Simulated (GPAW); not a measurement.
# Collinear magnetic orders of CeSb2Au with GPAW

Aim: find out whether CeSb2Au carries moments, and which collinear order costs least.

Method: PBE with U = 6 eV on Ce f; plane waves with GPAW's PAW setups, scalar-relativistic, in GPAW 26.7.0.

### 1. Starting point

Symmetry: P4/nmm, No. 129, tetragonal system. The conventional cell has a = 4.444 Å, b = 4.444 Å, c = 10.255 Å, α = 90.00°, β = 90.00°, γ = 90.00°. Ce has 8 Sb at 3.24 to 3.36 Å and 4 Au at 3.42 Å nearest. Nearest to Sb lie 4 Sb at 3.14 Å and 4 Ce at 3.36 Å. Sb has 4 Au at 2.87 Å and 4 Ce at 3.24 Å nearest. Au has 4 Sb at 2.87 Å and 4 Au at 3.14 Å and 4 Ce at 3.42 Å nearest. Farther neighbours are not listed.

The cell comes from a database of computed structures and need not be the stable phase.

### 2. Run 1 (ferro ++)

The parallel start comes first: it fits the smallest cell, keeps the most symmetry and shows whether parallel moments form. A Hubbard term is added for the open shell, at a value in common use.

The input, order1.py:

```python
import json
import numpy as np
from ase import Atoms
from ase.parallel import paropen, parprint
from gpaw import GPAW

atoms = Atoms(['Ce', 'Ce', 'Sb', 'Sb', 'Sb', 'Sb', 'Au', 'Au'],
    cell=[[4.443886, 0.0, 0.0],
         [0.0, 4.443886, 0.0],
         [0.0, 0.0, 10.25481142]],
    scaled_positions=[[0.0, 0.5, 0.75364855],
         [0.5, 0.0, 0.24635145],
         [0.5, 0.5, 0.0],
         [0.0, 0.0, 0.0],
         [0.0, 0.5, 0.32298012],
         [0.5, 0.0, 0.67701988],
         [0.5, 0.5, 0.5],
         [0.0, 0.0, 0.5]],
    pbc=True,
    magmoms=[1.0, 1.0, 0.0, 0.0, 0.0, 0.0, 0.0, 0.0])
atoms.calc = GPAW(mode={'name': 'pw', 'ecut': 700},
    xc='PBE',
    kpts={'size': (10, 10, 6), 'gamma': True},
    occupations={'name': 'fermi-dirac', 'width': 0.05},
    convergence={'density': 1e-05, 'energy': 1e-05},
    maxiter=200,
    setups={'Ce': ':f,6.0'},
    symmetry={'tolerance': 1e-4},
    txt='order1.txt')
e = atoms.get_potential_energy(force_consistent=True)
res = {'free_energy': e, 'energy_sigma0': atoms.get_potential_energy(), 'fermi_energy': atoms.calc.get_fermi_level()}
res['moments'] = atoms.get_magnetic_moments().tolist()
res['total'] = atoms.get_magnetic_moment()
parprint('site moments (muB):', np.round(res['moments'], 3))
parprint(f"total moment: {res['total']:.3f} muB")
parprint(f'free energy: {e:.6f} eV')
atoms.calc.write('order1.gpw')
with paropen('results.json', 'w') as f:
    json.dump(res, f)
```

The run is started by

```
$ OMP_NUM_THREADS=1 mpirun -n 4 gpaw python order1.py > order1.log
```

Numbers of over 12 decimals in the logs are rounded to 6 here.

Output:

```text
site moments (muB): [ 0.953  0.953 -0.002 -0.013 -0.013 -0.013 -0.004 -0.008]
total moment: 1.950 muB
free energy: -39.493441 eV

--- order1.txt ---
Input parameters:
  mode=PW(ecut=700),
  convergence={'density': 1e-05, 'energy': 1e-05},
  kpts=MonkhorstPack(size=(10, 10, 6), gamma=True),
  maxiter=200,
  occupations=Occupations(name='fermi-dirac', width=0.05),
  setups={'Ce': ':f,6.0'},
  symmetry=Symmetry(tolerance=0.0001),
  xc=XC(name='PBE')

Diagonalizing LCAO Hamiltonian
Converting LCAO to pw mode
    .----------.
   /|          |
  / |          |
 *  |          |
 |  |          |
 | Ce          |
 |  |          |
 |  |  Sb      |
 |  |   Au     |
 Au |          |
 | Sb          |
 |  |          |
 |  |          |
 |  .--Ce------.
 | /    Sb    /
 |/          /
 Sb---------*

Atoms  # Å, Bohr magnetons
|   | symbol |        x |        y |        z |    initial magnetic moments |
|---|--------|----------|----------|----------|-----------------------------|
| 0 |     Ce | 0.000000 | 2.221943 | 7.728524 | ( 0.0000,  0.0000,  1.0000) |
| 1 |     Ce | 2.221943 | 0.000000 | 2.526288 | ( 0.0000,  0.0000,  1.0000) |
| 2 |     Sb | 2.221943 | 2.221943 | 0.000000 | ( 0.0000,  0.0000,  0.0000) |
| 3 |     Sb | 0.000000 | 0.000000 | 0.000000 | ( 0.0000,  0.0000,  0.0000) |
| 4 |     Sb | 0.000000 | 2.221943 | 3.312100 | ( 0.0000,  0.0000,  0.0000) |
| 5 |     Sb | 2.221943 | 0.000000 | 6.942711 | ( 0.0000,  0.0000,  0.0000) |
| 6 |     Au | 2.221943 | 2.221943 | 5.127406 | ( 0.0000,  0.0000,  0.0000) |
| 7 |     Au | 0.000000 | 0.000000 | 5.127406 | ( 0.0000,  0.0000,  0.0000) |

Unit cell  # Å
| periodic |        x |        y |         z |   lengths |    angles |
|----------|----------|----------|-----------|-----------|-----------|
|      yes | 4.443886 | 0.000000 |  0.000000 |  4.443886 | 90.000000 |
|      yes | 0.000000 | 4.443886 |  0.000000 |  4.443886 | 90.000000 |
|      yes | 0.000000 | 0.000000 | 10.254811 | 10.254811 | 90.000000 |

Number of symmetries: 8

BZ-sampling:
  Number of BZ points: 600
  Number of IBZ points: 84

  Monkhorst-Pack size: [10, 10, 6]
  Monkhorst-Pack shift: [0.05, 0.05, 0.083333]

K-points  # in reciprocal-cell coordinates
|     |                                coordinates |     weight |
|-----|--------------------------------------------|------------|
|   0 | (  0.00000000,   0.00000000,   0.00000000) | 0.00166667 |
|   1 | (  0.00000000,   0.00000000,   0.16666667) | 0.00333333 |
|   2 | (  0.00000000,   0.00000000,   0.33333333) | 0.00333333 |
|   3 | (  0.00000000,   0.00000000,   0.50000000) | 0.00166667 |
|   4 | (  0.10000000,   0.00000000,   0.00000000) | 0.00666667 |
|   5 | (  0.10000000,   0.00000000,   0.16666667) | 0.01333333 |
|   6 | (  0.10000000,   0.00000000,   0.33333333) | 0.01333333 |
|   7 | (  0.10000000,   0.00000000,   0.50000000) | 0.00666667 |
|   8 | (  0.10000000,   0.10000000,   0.00000000) | 0.00666667 |
|   9 | (  0.10000000,   0.10000000,   0.16666667) | 0.01333333 |
| ... |                                            |            |
|  83 | (  0.50000000,   0.50000000,   0.50000000) | 0.00166667 |

Plane wave coefficients: 8572
Cutoff: 700.0 eV

Spin-components: 2 (collinear spins)
Bands:           69
Projectors:      52
Spin-degeneracy: 1
Datatype:        complex128

Parallelization:
  kpt:    4
  domain: 1
  band:   1

Density:
  Valence electrons: 106.0
  Components: 2
  Grid points: [28 28 63]
  Charge: 0.0  # |e|

Potential:
  Grid points: [28 28 63]

species:
  Ce:
    name:    Cerium
    Z:       58.0
    valence: 12
    core:    46
    charge:  0.0  # [|e|]
    Hubbard: {U: 6.0,  # eV
              l: 3,
              scale: True}
    compensation charges:
      type: gauss
      rc: 0.35  # [Å]
      lmax: 2
    cutoffs:
      filter: 1.17  # [Å]
      core: 2.14  # [Å]
    projectors
    | kind |    occ | energy [eV] | rcut [Å] |
    |------|--------|-------------|----------|
    |   5s |  2.000 |     -40.589 |    1.164 |
    |   6s |  2.000 |      -3.745 |    1.164 |
    |   5p |  6.000 |     -23.225 |    1.164 |
    |   6p |  0.000 |      -1.348 |    1.164 |
    |   5d |  1.000 |      -3.058 |    1.164 |
    |   4f |  1.000 |      -5.376 |    1.164 |
    |    d |        |      24.153 |    1.164 |
    |    f |        |      21.835 |    1.164 |

    Using partial waves for Ce as LCAO basis

  Sb:
    name:    Antimony
    Z:       51.0
    valence: 15
    core:    36
    charge:  0.0  # [|e|]
    compensation charges:
      type: gauss
      rc: 0.36  # [Å]
      lmax: 2
    cutoffs:
      filter: 2.23  # [Å]
      core: 2.23  # [Å]
    projectors
    | kind |    occ | energy [eV] | rcut [Å] |
    |------|--------|-------------|----------|
    |   5s |  2.000 |     -12.815 |    1.154 |
    |   5p |  3.000 |      -4.830 |    1.233 |
    |   4d | 10.000 |     -33.514 |    1.196 |
    |    s |        |      14.396 |    1.154 |
    |    p |        |      22.381 |    1.233 |
    |    d |        |      -6.303 |    1.196 |

    Using partial waves for Sb as LCAO basis

  Au:
    name:    Gold
    Z:       79.0
    valence: 11
    core:    68
    charge:  0.0  # [|e|]
    compensation charges:
      type: gauss
      rc: 0.42  # [Å]
      lmax: 2
    cutoffs:
      filter: 2.33  # [Å]
      core: 2.81  # [Å]
    projectors
    | kind |    occ | energy [eV] | rcut [Å] |
    |------|--------|-------------|----------|
    |   6s |  1.000 |      -5.728 |    1.323 |
    |   6p |  0.000 |      -0.775 |    1.323 |
    |   5d | 10.000 |      -6.891 |    1.323 |
    |    s |        |      21.484 |    1.323 |
    |    p |        |      26.436 |    1.323 |
    |    d |        |      20.321 |    1.323 |

    Using partial waves for Au as LCAO basis

Reference energy: -2220531.420540  # eV

eigensolver:
  PPCG
  Converge bands: occupied
  niter=2

density mixing:
  MSR1-Mixer
  Pratt-step length: 0.05
  Maximum mixing coefficient: 0.75
  Old densities: 10
  SVD Regularization: 0.005
  Good broyden scale: 1.0
  Trust region scale: 1.0
  Backstep threshold: 4.0
  History deletion threshold: 6.0
  Fourier metric: weight=20.0, sigma=0.015

occupation numbers:
  Fermi-Dirac:
    width: 0.0500  # eV

poisson solver:
  ecut: 5600.0  # eV

xc functional:
  name: PBE with 2 nearest neighbor stencil

convergence criteria:
- Maximum integral of absolute [dens]ity change: 1e-05 electrons / valence electron
- Maximum [total energy] change in last 3 cyles: 1e-05 eV / valence electron
- Maximum integral of absolute [eigenst]ate change: 4e-08 eV^2 / valence electron
maximum number of iterations: 200

SCF iterations
|iter     |      energy | eigst |  dens |  magmom |
|---------|-------------|-------|-------|---------|
|iter:   1|       0s |  -58.588145 | +0.61 |       |  +1.9879|
|iter:   2|      50s |  -39.327326 | +0.75 | -0.46 |  +2.5086|
|iter:   3|     100s |  -38.606901 | -0.25 | -1.18 |  +2.4183|
|iter:   4|     150s |  -38.841060 | +0.12 | -1.20 |  +1.9201|
|iter:   5|     200s |  -36.606062 | -0.69 | -1.02 |  +2.0363|
|iter:   6|     250s |  -36.520600 | -1.58 | -1.50 |  +1.9456|
|iter:   7|     300s |  -36.526975 | -1.53 | -1.54 |  +1.6590|
|iter:   8|     350s |  -36.484548 | -1.75 | -1.62 |  +1.5291|
|iter:   9|     400s |  -36.493443 | -1.58 | -1.77 |  +1.4638|
|iter:  10|     450s |  -36.535720 | -2.47 | -2.12 |  +1.4362|
[... 26 iterations left out ...]
|iter:  37|    1817s |  -39.482259 | -4.45 | -3.63 |  +1.9506|
|iter:  38|    1868s |  -39.482347c| -4.75 | -3.87 |  +1.9504|
|iter:  39|    1920s |  -39.482387c| -4.54 | -4.12 |  +1.9493|
|iter:  40|    1972s |  -39.482418c| -4.89 | -4.24 |  +1.9493|
|iter:  41|    2024s |  -39.482429c| -5.60 | -4.35 |  +1.9496|
|iter:  42|    2076s |  -39.482430c| -5.96 | -4.60 |  +1.9498|
|iter:  43|    2128s |  -39.482430c| -6.64 | -5.03c|  +1.9498|
|iter:  44|    2165s |  -39.482430c| -6.89 | -5.46c|  +1.9498|
|iter:  45|    2211s |  -39.482430c| -7.32 | -5.64c|  +1.9498|
|iter:  46|    2248s |  -39.482430c| -7.60c| -5.84c|  +1.9498|

Converged in 46 steps
Energy contributions relative to reference atoms: (reference = -2220531.420540)

Energy contributions:
  Kinetic:           3.288923
  Coulomb:          -3.490242
  Zero:              0.409769
  External:          0.000000
  Xc:              -39.679870
  Entropy:          -0.022021
  Spinorbit:         0.000000
  ----------------------------
  Free energy:     -39.493441
  Extrapolated:    -39.482430

dipole moment: (-75.588450, -75.588450, -74.088018)  # |e|*Ang

Total magnetic moment: (0.000000, 0.000000, 1.949845)

Local magnetic moments
|        x |        y |         z |
|----------|----------|-----------|
| 0.000000 | 0.000000 |  0.952833 |  # Ce   0
| 0.000000 | 0.000000 |  0.952833 |  # Ce   1
| 0.000000 | 0.000000 | -0.002181 |  # Sb   2
| 0.000000 | 0.000000 | -0.012972 |  # Sb   3
| 0.000000 | 0.000000 | -0.013030 |  # Sb   4
| 0.000000 | 0.000000 | -0.013030 |  # Sb   5
| 0.000000 | 0.000000 | -0.004135 |  # Au   6
| 0.000000 | 0.000000 | -0.007539 |  # Au   7

Fermi level: 9.407
Eigenvalues  # (at kpt = [0.000, 0.000, 0.000])
| band index |      eig [eV] | occ [0-1] |      eig [eV] | occ [0-1] |
|------------|---------------|-----------|---------------|-----------|
|          0 |       -25.392 |     1.000 |       -24.929 |     1.000 |
|        ... |               |           |               |           |
|         44 |         6.479 |     1.000 |         6.492 |     1.000 |
|         45 |         6.698 |     1.000 |         6.695 |     1.000 |
|         46 |         6.883 |     1.000 |         7.745 |     1.000 |
|         47 |         6.883 |     1.000 |         7.745 |     1.000 |
|         48 |         7.746 |     1.000 |         7.915 |     1.000 |
|         49 |         7.746 |     1.000 |         8.883 |     1.000 |
|         50 |         7.899 |     1.000 |         9.390 |     0.582 |
|         51 |         8.828 |     1.000 |         9.947 |     0.000 |
|         52 |         9.370 |     0.675 |         9.947 |     0.000 |
|         53 |        10.070 |     0.000 |        11.276 |     0.000 |
|         54 |        10.070 |     0.000 |        11.276 |     0.000 |
|         55 |        11.181 |     0.000 |        11.327 |     0.000 |
|         56 |        11.181 |     0.000 |        11.370 |     0.000 |
|         57 |        11.266 |     0.000 |        11.674 |     0.000 |
|         58 |        11.284 |     0.000 |        11.722 |     0.000 |
|         59 |        11.435 |     0.000 |        12.245 |     0.000 |
|        ... |               |           |               |           |
|         68 |        12.934 |     0.000 |        13.490 |     0.000 |

No gap
No difference between direct/indirect transitions
```

The job ended after 39 min (4 MPI ranks of Arm Neoverse V1, shared host; peak memory 3.2 GiB; 2.6 h of CPU time).

Spin moment in the augmentation sphere by atom:

```
atom  spin moment in the augmentation sphere (μB)
 Ce1                                        0.953
 Ce2                                        0.953
 Sb3                                       -0.002
 Sb4                                       -0.013
 Sb5                                       -0.013
 Sb6                                       -0.013
 Au7                                       -0.004
 Au8                                       -0.008
```

This step gave:

| Item | Value |
| --- | --- |
| magnetization | 1.950 μB |
| final state | ferromagnetic |

After 46 cycles the largest moment stands at 0.953 μB.

(Part 1 of 2 ends here.)

[Logs and program files are shortened in this print: banners, set-up blocks, solver, clock and traceback lines can be left out without a mark of their own.]

[Logs are printed without paths, hosts, clocks, repeated set-up lines and the standing remarks that a program may print on its own settings, such as how far it seeks lower states.]

[Hosts, paths, dates, database ids (printed as entryN), source tags and the programs' standing remarks are cut or masked in the printed files.]

[Where a cell is said to come from a database of computed structures, the database is the Materials Project.]
